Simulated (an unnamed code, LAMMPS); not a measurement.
**Liquid mixture of diethyl ether and H2O at 380 K (219 atoms): cheaper and dearer calculations compared**

One fixed geometry of liquid mixture of diethyl ether and H2O at 380 K (219 atoms) is solved on a ladder of settings. A setting counts as converged where the r.m.s. difference of forces stays under 1 % of the r.m.s. force.

Main program and level: unnamed code; Kohn-Sham DFT, PBE+D4, PAW (set soft_2), plane waves.

**1. Set-up**

The cell holds 219 atoms: 36 C, 37 O and 146 H. Its edges and angles: a = 13.685 Å, b = 13.685 Å, c = 13.685 Å, α = 90.0°, β = 90.0°, γ = 90.0°. 9 diethyl ether, 28 H2O placed at random, at 0.759 g/cm³; overlaps pushed apart, then 10 ps at 450 K with MMFF94 bonds, angles, torsions, charges and radii (Halgren, J. Comput. Chem. 17, 490 (1996)) in harmonic and 12-6 forms; SPC/E water (Berendsen, Grigera and Straatsma, J. Phys. Chem. 91, 6269 (1987)). Snapshot after 20 ps at 380 K and fixed volume.

What the set-up can't give: The network of contacts between molecules at the start is that of the classical potential that made the cell, and needn't be the one that DFT or experiment would give. The density was typed from a rule of thumb and may lie off the real one at this temperature. Only the Γ point is sampled, in a cell whose shortest periodic width is 14 Å.

**2. How the cell was made**

A classical potential makes the cell.

This step: classical MD, MMFF94 bonds, angles, torsions, charges and radii (Halgren, J. Comput. Chem. 17, 490 (1996)) in harmonic and 12-6 forms; SPC/E water (Berendsen, Grigera and Straatsma, J. Phys. Chem. 91, 6269 (1987)) (LAMMPS 22 Jul 2025 - Update 4).

Input file in.lmp:

```
# liquid mixture of diethyl ether and H2O
units real
atom_style full
boundary p p p
bond_style harmonic
angle_style harmonic
dihedral_style opls
improper_style harmonic
special_bonds lj 0 0 0.5 coul 0 0 0.75
read_data data.lmp
neigh_modify delay 0 every 1 check yes one 4000
comm_modify cutoff 12.0
timestep 0.5
thermo_style custom step time temp pe press density
thermo_modify norm yes
# push overlapping molecules apart
pair_style soft 2.6
pair_coeff * * 0.0
variable a equal ramp(1,60)
fix ad all adapt 1 pair soft a * * v_a
velocity all create 450 595628 mom yes dist gaussian
fix lim all nve/limit 0.03
fix lan all langevin 450 450 50 595629 zero yes
thermo 1000
run 3000 post no
unfix ad
pair_style lj/cut/coul/long 9.0
pair_modify mix arithmetic tail yes
pair_coeff 1 1 0.0678 3.3680   # C
pair_coeff 2 2 0.0763 3.0430   # O
pair_coeff 3 3 0.0216 2.5400   # H
pair_coeff 4 4 0.1553 3.1660   # O
pair_coeff 5 5 0.0000 1.0000   # H
kspace_style pppm 1.0e-4
# [... 18 lines left out ...]
compute msd all msd com yes
thermo 5000
fix md all nvt temp 380 380 100
run 20000 post no
print "== T380: mean square displacement over the hold $(c_msd[4]:%.2f) A^2"
unfix md
uncompute msd
write_dump all custom T380.dump id type xs ys zs modify sort id
```

Command:

```sh
> lmp -in in.lmp -log none -nocite
```

Numbers of over 12 decimals in the logs are rounded to 6 here.

Log:

```text
LAMMPS (22 Jul 2025 - Update 4)
Reading data file ...
  orthogonal box = (0 0 0) to (13.68526 13.68526 13.68526)
  219 atoms
  orthogonal box = (0 0 0) to (13.68526 13.68526 13.68526)
  182 bonds
  253 angles
  216 dihedrals
   Step          Time           Temp          PotEng         Press         Density
         0   0              450            0.064131055    3234.5753      0.75900075
      1000   500            430.5249       0.98520048     16636.79       0.75900075
      2000   1000           414.2658       1.1814212      11301.927      0.75900075
      3000   1500           453.59297      0.93287541     9572.8386      0.75900075
PPPM initialization ...
  G vector (1/distance) = 0.2947657
  grid = 8 8 8
  estimated relative force accuracy = 3.8017476e-05
   Step          Time           Temp          PotEng         Press         Density
      3000   1500           453.59297      0.58244132    -1962.1184      0.75900075
      3100   1550           453.59297     -1.3711474      1307.0632      0.75900075
      3200   1600           453.59297     -1.6608733      1216.6967      0.75900075
      3300   1650           453.59297     -1.7553718      1478.7238      0.75900075
[... 2 lines left out ...]
  Energy initial, next-to-last, final =
     0.582441318092303  -1.75466579211108  -1.75537178251926
  Force two-norm initial, final = 657.0899 18.054854
  Iterations, force evaluations = 300 601
   Step          Time           Temp          PotEng         Press         Density
         0   0              450           -1.7553718      1437.0831      0.75900075
      1000   500            419.97375     -0.58529734    -3638.6429      0.75900075
      2000   1000           432.38919     -0.46232179     495.01234      0.75900075
   Step          Time           Temp          PotEng         Press         Density
      2000   1000           496.1097      -0.63033162     4236.339       0.75900075
[... 5 lines left out ...]
   Step          Time           Temp          PotEng         Press         Density
[... 4 lines left out ...]
   Step          Time           Temp          PotEng         Press         Density
[... 2 lines left out ...]
     25000   24000          381.18906     -0.93744606     2361.5899      0.75900075
     30000   29000          390.17871     -0.84816148    -4370.8475      0.75900075
     35000   34000          383.43357     -0.72617566    -2409.9077      0.75900075
     37000   36000          373.50217     -0.83619023     2380.2798      0.75900075
== T380: mean square displacement over the hold 57.54 A^2
```

The input also reads data.lmp (atoms, bonds and types; not printed here).

**3. Plane-wave single point**

This run is the reference for what follows, at a cutoff of 420 eV.

Input file input.yaml:

```yaml
crystal:
  lattice:
    - [13.68526, 0.0, 0.0]
    - [0.0, 13.68526, 0.0]
    - [0.0, 0.0, 13.68526]
  atoms:
    - { symbol: C, position: [0.88442, 0.44238, 0.5704] }
    - { symbol: C, position: [0.87183, 0.49505, 0.47229] }
    - { symbol: O, position: [0.9542, 0.55833, 0.44646] }
    - { symbol: C, position: [0.92983, 0.61004, 0.35831] }
    - { symbol: C, position: [0.01274, 0.67659, 0.32629] }
    - { symbol: H, position: [0.95768, 0.40914, 0.57367] }
    - { symbol: H, position: [0.8247, 0.39473, 0.58043] }
    - { symbol: H, position: [0.87756, 0.50374, 0.62559] }
    - { symbol: H, position: [0.86, 0.43781, 0.41626] }
    - { symbol: H, position: [0.80813, 0.54485, 0.48216] }
    - { symbol: H, position: [0.89743, 0.55581, 0.30866] }
    - { symbol: H, position: [0.86699, 0.64942, 0.378] }
    - { symbol: H, position: [0.04095, 0.71781, 0.3903] }
    - { symbol: H, position: [0.07929, 0.63735, 0.29632] }
    - { symbol: H, position: [0.97916, 0.72789, 0.27712] }
    - { symbol: C, position: [0.21, 0.89363, 0.05969] }
    - { symbol: C, position: [0.1636, 0.95216, 0.14502] }
    - { symbol: O, position: [0.24088, 0.98867, 0.20546] }
    - { symbol: C, position: [0.29035, 0.07491, 0.16969] }
    - { symbol: C, position: [0.36048, 0.12003, 0.24813] }
    - { symbol: H, position: [0.17276, 0.90845, 0.99417] }
    - { symbol: H, position: [0.20691, 0.81499, 0.07832] }
    - { symbol: H, position: [0.28539, 0.91761, 0.05085] }
    - { symbol: H, position: [0.12205, 0.01928, 0.12042] }
    - { symbol: H, position: [0.11158, 0.90408, 0.18878] }
    - { symbol: H, position: [0.31132, 0.05981, 0.09713] }
    - { symbol: H, position: [0.23274, 0.13404, 0.1539] }
    - { symbol: H, position: [0.31912, 0.1435, 0.30908] }
    - { symbol: H, position: [0.41999, 0.06471, 0.26809] }
    - { symbol: H, position: [0.40273, 0.18416, 0.22194] }
    - { symbol: C, position: [0.91083, 0.45744, 0.88863] }
    - { symbol: C, position: [0.99597, 0.3878, 0.86784] }
    [... 181 atom lines left out ...]
    - { symbol: O, position: [0.4113, 0.2378, 0.50958] }
    - { symbol: H, position: [0.41882, 0.28041, 0.56846] }
    - { symbol: H, position: [0.42904, 0.27569, 0.44967] }
    - { symbol: O, position: [0.73076, 0.41625, 0.26619] }
    - { symbol: H, position: [0.76368, 0.4597, 0.21753] }
    - { symbol: H, position: [0.68618, 0.4561, 0.30819] }
kpoints:
  mp_grid: { grid: [1, 1, 1] }
hamiltonian:
  xc: pbe
  dispersion: d4
scf:
  occupations: { method: gaussian, width: 0.025 }
output:
  forces: true
  stress: true
  populations: true
  dos:
    method: { smearing: { sigma: 0.08 } }
    de: 0.1
    projected: { site_lists: { C: [C], H: [H], O: [O] } }
  eigenvalues: true
  write_density: true
  write_potential: true
  volumetric_format: npy
  elf: true
```

Command:

```sh
> dft run input.yaml --threads 4 --pin off --max-ram 8192MiB --backend cpu --events-out ev --progress --plain --runs-dir out
```

Log:

```text
Engine: dft, aarch64-unknown-linux-gnu
Pseudopotentials: kind: paw
Pseudopotential: C, paw, valence charge 4, recommended cutoff 420 eV (normal), C.paw
Pseudopotential: O, paw, valence charge 6, recommended cutoff 420 eV (normal), O.paw
Pseudopotential: H, paw, valence charge 1, recommended cutoff 420 eV (normal), H.paw
[... 5 lines on functional and potentials left out ...]
Crystal: 219 atoms, lattice volume = 2563.062 Å³
Basis set: ecut = 420 eV, 50061 PW (Γ), exchange–correlation on 192×192×192 points (8 copies of the dense FFT grid, shifted against one another)
Bands: 475, of which v1, the nominal top of the filled ones, is band 256 counted from 1 (255 counted from 0)
Symmetry: 1 space group operations
Space group: P1 (ITA 1), of the structure as read, at distance tolerance 1.4e-4 Å
k-points: 1
[... 7 lines on functional and potentials left out ...]
Initial density: superposition of atomic densities (neutral atoms: chi_scale 0, normalization atom), corrected by the library's trained network
Initial wavefunctions: pseudopotential atomic-orbital guess
Functional: x = pbe(κ = 0.804, μ = 0.219515), c = pbe(β = 0.066725)
SCF iter   1: F=—  HF=-32368.797368 eV  |F-HF|=—  |Δ(HF+E_count)|=         —  Δρ=3.86e-3  dr2=6.56e-1  ethr=1.77e-3  ⟨swp⟩=6.0  Hψ=2219  notcnv=0  defer=73
preconditioner: auto → Resta (q_TF=auto, 2.086 Å⁻¹)  ε∞=2.1  [insulator: Δε(μ)=4.026 eV  Ē_g=15.715 eV  σ=0.025 eV  W_gap=1.00  n_scr=388 (ndim 8)  ℏωp=16.3 eV  f_vac=0.335  D(μ)=0.00/eV (n_scr^D=0)  ε∞_Penn≈2.1]
SCF iter   2: F=—  HF=-32368.653868 eV  |F-HF|=—  |Δ(HF+E_count)|=   1.43e-1  Δρ=1.95e-3  dr2=1.35e-1  ethr=1.28e-4  ⟨swp⟩=3.0  Hψ=806  notcnv=0  defer=215
SCF iter   3: F=—  HF=-32368.646700 eV  |F-HF|=—  |Δ(HF+E_count)|=   7.17e-3  Δρ=8.96e-4  dr2=2.90e-2  ethr=2.64e-5  ⟨swp⟩=2.0  Hψ=514  notcnv=0  defer=215
SCF iter   4: F=—  HF=-32368.646232 eV  |F-HF|=—  |Δ(HF+E_count)|=   4.69e-4  Δρ=4.30e-4  dr2=5.04e-3  ethr=5.66e-6  ⟨swp⟩=2.0  Hψ=519  notcnv=0  defer=215
SCF iter   5: F=—  HF=-32368.645736 eV  |F-HF|=—  |Δ(HF+E_count)|=   4.96e-4  Δρ=1.22e-4  dr2=4.27e-4  ethr=9.85e-7  ⟨swp⟩=2.0  Hψ=801  notcnv=0  defer=215
SCF iter   6: F=—  HF=-32368.645662 eV  |F-HF|=—  |Δ(HF+E_count)|=   7.34e-5  Δρ=5.59e-5  dr2=6.97e-5  ethr=8.33e-8  ⟨swp⟩=2.0  Hψ=519  notcnv=0  defer=215
SCF iter   7: F=—  HF=-32368.645823 eV  |F-HF|=—  |Δ(HF+E_count)|=   1.61e-4  Δρ=1.95e-5  dr2=9.33e-6  ethr=1.36e-8  ⟨swp⟩=2.0  Hψ=515  notcnv=0  defer=215
SCF iter   8: F=—  HF=-32368.645820 eV  |F-HF|=—  |Δ(HF+E_count)|=   3.10e-6  Δρ=4.93e-6  dr2=8.97e-7  ethr=1.82e-9  ⟨swp⟩=2.0  Hψ=515  notcnv=0  defer=215
SCF iter   9: F=—  HF=-32368.645820 eV  |F-HF|=—  |Δ(HF+E_count)|=   1.43e-7  Δρ=2.42e-6  dr2=1.67e-7  ethr=1.75e-10  ⟨swp⟩=2.0  Hψ=510  notcnv=0  defer=215
SCF iter  10: F=-32368.645820 eV  HF=-32368.645820 eV  |F-HF|=1.07e-9  |Δ(HF+E_count)|=   2.28e-9  Δρ=8.83e-7  dr2=2.26e-8  ethr=1.95e-11  ⟨swp⟩=20.0  Hψ=4164  notcnv=0
SCF 1 converged in 10 iterations: F = -32368.645820 eV  dr2 = 2.26e-8
  greatest PAW one-centre occupation: 0.866 electrons in one spin orbital (limit 2), on the O atom at site 162 (counted from 0), in its partial waves of l = 0
WARN: The output density's exchange-correlation potential varies sharply where the density is thin. Do not read a vacuum level from v_tot or v_xc, or from such a field of the output density. On a cell that repeats whose density bears no net charge and no dipole along the vacuum's axis use v_es (v_loc + v_h of the components); [...]
SCF converged after 10 iterations
Free energy (F): -32368.645820 eV
Harris-Foulkes:  -32368.645820 eV  (|F-HF|=1.07e-9)
Internal energy: -32368.645820 eV  (E = F + TS)
E sigma→0 (E₀):  -32368.645820 eV
Fermi energy:    0.009374 eV
--- Per-component energies (eV) ---
  E_band       = -4755.032527
  E_kinetic    = 11787.309101
  E_local      = -46538.850343  (includes V_loc(G=0)·N_el)
  E_nonlocal   = 3003.890793
  E_hartree    = 17982.993284
  E_xc         = -5750.331717
  E_vxc        = -7285.938344  (∫ρ·V_xc dr)
  E_paw        = -9523.699965  (= ΣΔE_a)
  E_vpaw       = -1687.320679  (= ΣTr[D̂ρ^β])
  E_aug_tail   = -0.097618  (compensation charges beyond the density's cutoff)
  E_ewald      = -3323.236605
  E_disp       = -6.622752  (pairwise vdW)
  E_smearing   = -0.000000  (= −TS)
  E_closure    = -0.000000  (closes the sum)
  Σ components = -32368.645820   (vs F -32368.645820, Δ=0.00e0)
--- Forces (eV/Å), atoms counted from 1 ---
  atom   1  C      1.43995768     3.11450322     0.00670967
  atom   2  C     -0.05982053    -0.01505925     0.55308011
  atom   3  O     -0.54876686    -0.94443358     0.48768475
  atom   4  C      0.75581852    -0.97496142     0.46539223
  atom   5  C      0.76570417    -1.07015624     0.63825456
  atom   6  H     -0.42459069    -0.24875220     0.30705597
  atom   7  H     -0.80191718    -1.12071311     0.18365042
  atom   8  H      0.37530614    -1.02339456    -0.18823704
  atom   9  H     -0.02316104     0.62083259    -0.23684429
  atom  10  H      0.05522486    -0.47256228    -0.61967854
  atom  11  H      0.74854520    -0.01728866    -0.66935400
  atom  12  H     -1.35485789     1.58659699     0.33683805
  atom  13  H     -0.35147792    -0.07839626    -0.23430108
  atom  14  H     -1.10139625     0.48466801    -0.01423704
[...]
atom 218  H     -0.16706665    -0.45137460     0.79155329
  atom 219  H      0.53971259    -0.05068552    -0.72669327
  max |Σ_I F_I| component: 1.56e-4 eV/Å
--- Stress (GPa, compression-positive) ---
        0.277083      -0.008043       0.226663
       -0.008043       0.226520      -0.519354
        0.226663      -0.519354      -0.198128
  P = ⅓ Tr σ = 0.1018 GPa (1.018 kbar)
--- Band table (eV) ---
  k-point 0: bands = ["-22.9326", "-22.8635", "-22.7767", "-22.7430", [... 459 levels ...], "9.7442", "9.7716", "9.7895", "9.8238", "9.8382", "9.8623", "9.8904", "9.9344", "9.9634", "9.9800", "9.9971", "10.0134"]
--- Löwdin populations: 219 sites ---
  site symbol       q [e]
     0      C      4.4435
     1      C      4.0464
     2      O      6.3294
[...]
218      H      0.6099
  spilling = 0.013104 (of n_electrons = 512.000000)
```

It took 50 s on 4 threads of Arm Neoverse V2, shared host; peak memory 3.4 GiB.

Reading the cycles: dr2 is the Hartree energy of the density residual (eV), the measure of convergence; HF is the Harris–Foulkes estimate of the energy, which meets the free energy F at convergence.

The program notes that the exchange-correlation potential is rough where the density is thin.

The run gave:

```
free energy                                      : -32368.6458 eV
free energy per atom                             : -147.8020 eV/atom
SCF cycles                                       : 10
pressure                                         : 0.1018 GPa
r.m.s. force component                           : 0.7701 eV/Å
longest force                                    : 3.431 eV/Å
Fermi energy                                     : 0.009374 eV
gap (highest filled to lowest empty level) : 3.679 eV
spilling of the projection                       : 0.0131
```

The r.m.s. force component of 0.77 eV/Å and the pressure of 0.10 GPa set the scale for the differences below.

**4. Cutoff 200 eV**

A lower cutoff means fewer plane waves; the question is what that does to the forces. It goes from 420 to 200 eV.

input.yaml, the sections that differ from step 3:

```yaml
output:
  forces: true
  stress: true
  populations: true
  dos:
    method: { smearing: { sigma: 0.15 } }
    de: 0.1
    projected: { site_lists: { C: [C], H: [H], O: [O] } }
  eigenvalues: true
basis:
  ecutwfc: "200 eV"
# crystal, kpoints, hamiltonian, scf: as in step 3
```

Log:

```text
Warning: basis.ecutwfc = 200 eV is below the records' recommended 420 eV, and the density's cutoff is lower with it unless basis.ecutrho_ratio is high enough to keep the records' density cutoff: compare with a run at a higher cutoff
[...]
Crystal: 219 atoms, lattice volume = 2563.062 Å³
Basis set: ecut = 200 eV, 16519 PW (Γ), exchange–correlation on 128×128×128 points (8 copies of the dense FFT grid, shifted against one another)
Bands: 475, of which v1, the nominal top of the filled ones, is band 256 counted from 1 (255 counted from 0)
Symmetry: 1 space group operations
[...]
k-points: 1
[...]
SCF iter   1: F=—  HF=-32064.954776 eV  |F-HF|=—  |Δ(HF+E_count)|=         —  Δρ=7.67e-2  dr2=5.99e1  ethr=1.77e-3  ⟨swp⟩=6.0  Hψ=2189  notcnv=0  defer=75
[...]
SCF iter  10: F=-32045.973673 eV  HF=-32045.973673 eV  |F-HF|=2.42e-9  |Δ(HF+E_count)|=   2.72e-7  Δρ=1.21e-6  dr2=2.98e-8  ethr=1.95e-11  ⟨swp⟩=15.0  Hψ=3221  notcnv=0
SCF 1 converged in 10 iterations: F = -32045.973673 eV  dr2 = 2.98e-8
[...]
SCF converged after 10 iterations
Free energy (F): -32045.973673 eV
[...]
Internal energy: -32045.973673 eV  (E = F + TS)
E sigma→0 (E₀):  -32045.973673 eV
Fermi energy:    -0.014429 eV
[...]
--- Forces (eV/Å), atoms counted from 1 ---
  atom   1  C      1.55495841     2.29316208     1.11398542
  atom   2  C     -1.78024540    -0.60288088    -0.18027335
  atom   3  O      1.42999637    -0.60484582     1.54789285
  atom   4  C     -0.90596233    -0.75431699    -0.77695706
  atom   5  C      1.58995973    -0.31081609     0.31321315
  atom   6  H     -0.36524873    -0.30039230     0.31047713
  atom   7  H     -0.72955304    -1.04396684     0.14880835
  atom   8  H      0.36204032    -0.88187749    -0.06645680
  atom   9  H      0.01997285     0.61496114    -0.28579795
  atom  10  H      0.03099412    -0.38774143    -0.60768743
  atom  11  H      0.74771079    -0.08517446    -0.66141344
  atom  12  H     -1.23278632     1.54875317     0.33120012
  atom  13  H     -0.31206867    -0.00276153    -0.14413197
  atom  14  H     -0.96204215     0.37646675    -0.08662735
[...]
atom 218  H     -0.58967071    -0.89848456     1.44800304
  atom 219  H      1.14443414    -0.47900018    -1.31381687
  max |Σ_I F_I| component: 2.70e-4 eV/Å
--- Stress (GPa, compression-positive) ---
        0.915818       0.142085       0.417531
        0.142085       1.504718      -0.276682
        0.417531      -0.276682       0.110571
  P = ⅓ Tr σ = 0.8437 GPa (8.437 kbar)
--- Band table (eV) ---
[...]
--- Löwdin populations: 219 sites ---
  site symbol       q [e]
     0      C      4.4446
     1      C      4.0263
     2      O      6.3744
[...]
218      H      0.5943
  spilling = 0.012297 (of n_electrons = 512.000000)
```

Elapsed: 23 s, on 4 threads; peak memory 1.4 GiB; 88 s of CPU time.

The program notes that the cutoff lies under the one recommended for these potentials.

Forces differ from the reference by 560 meV/Å r.m.s., 73 % of their size, far over a tolerance of 1 %; the energy by +1473 meV/atom, the pressure by +0.74 GPa and the gap by -0.23 eV. The setting is coarser than the default on purpose.

[end of part 1 of 3]

[Logs are printed without paths, hosts, clocks, repeated set-up lines and the standing remarks that a program may print on its own settings, such as how far it seeks lower states.]

[Hosts, paths, dates, database ids (printed as entryN), source tags and the programs' standing remarks are cut or masked in the printed files.]

[The MMFF94 radii named for the starting cell were scaled by 0.96; in molecules described by MMFF94, hydrogen bound to N, O or S took a small fixed 12-6 site in their place.]
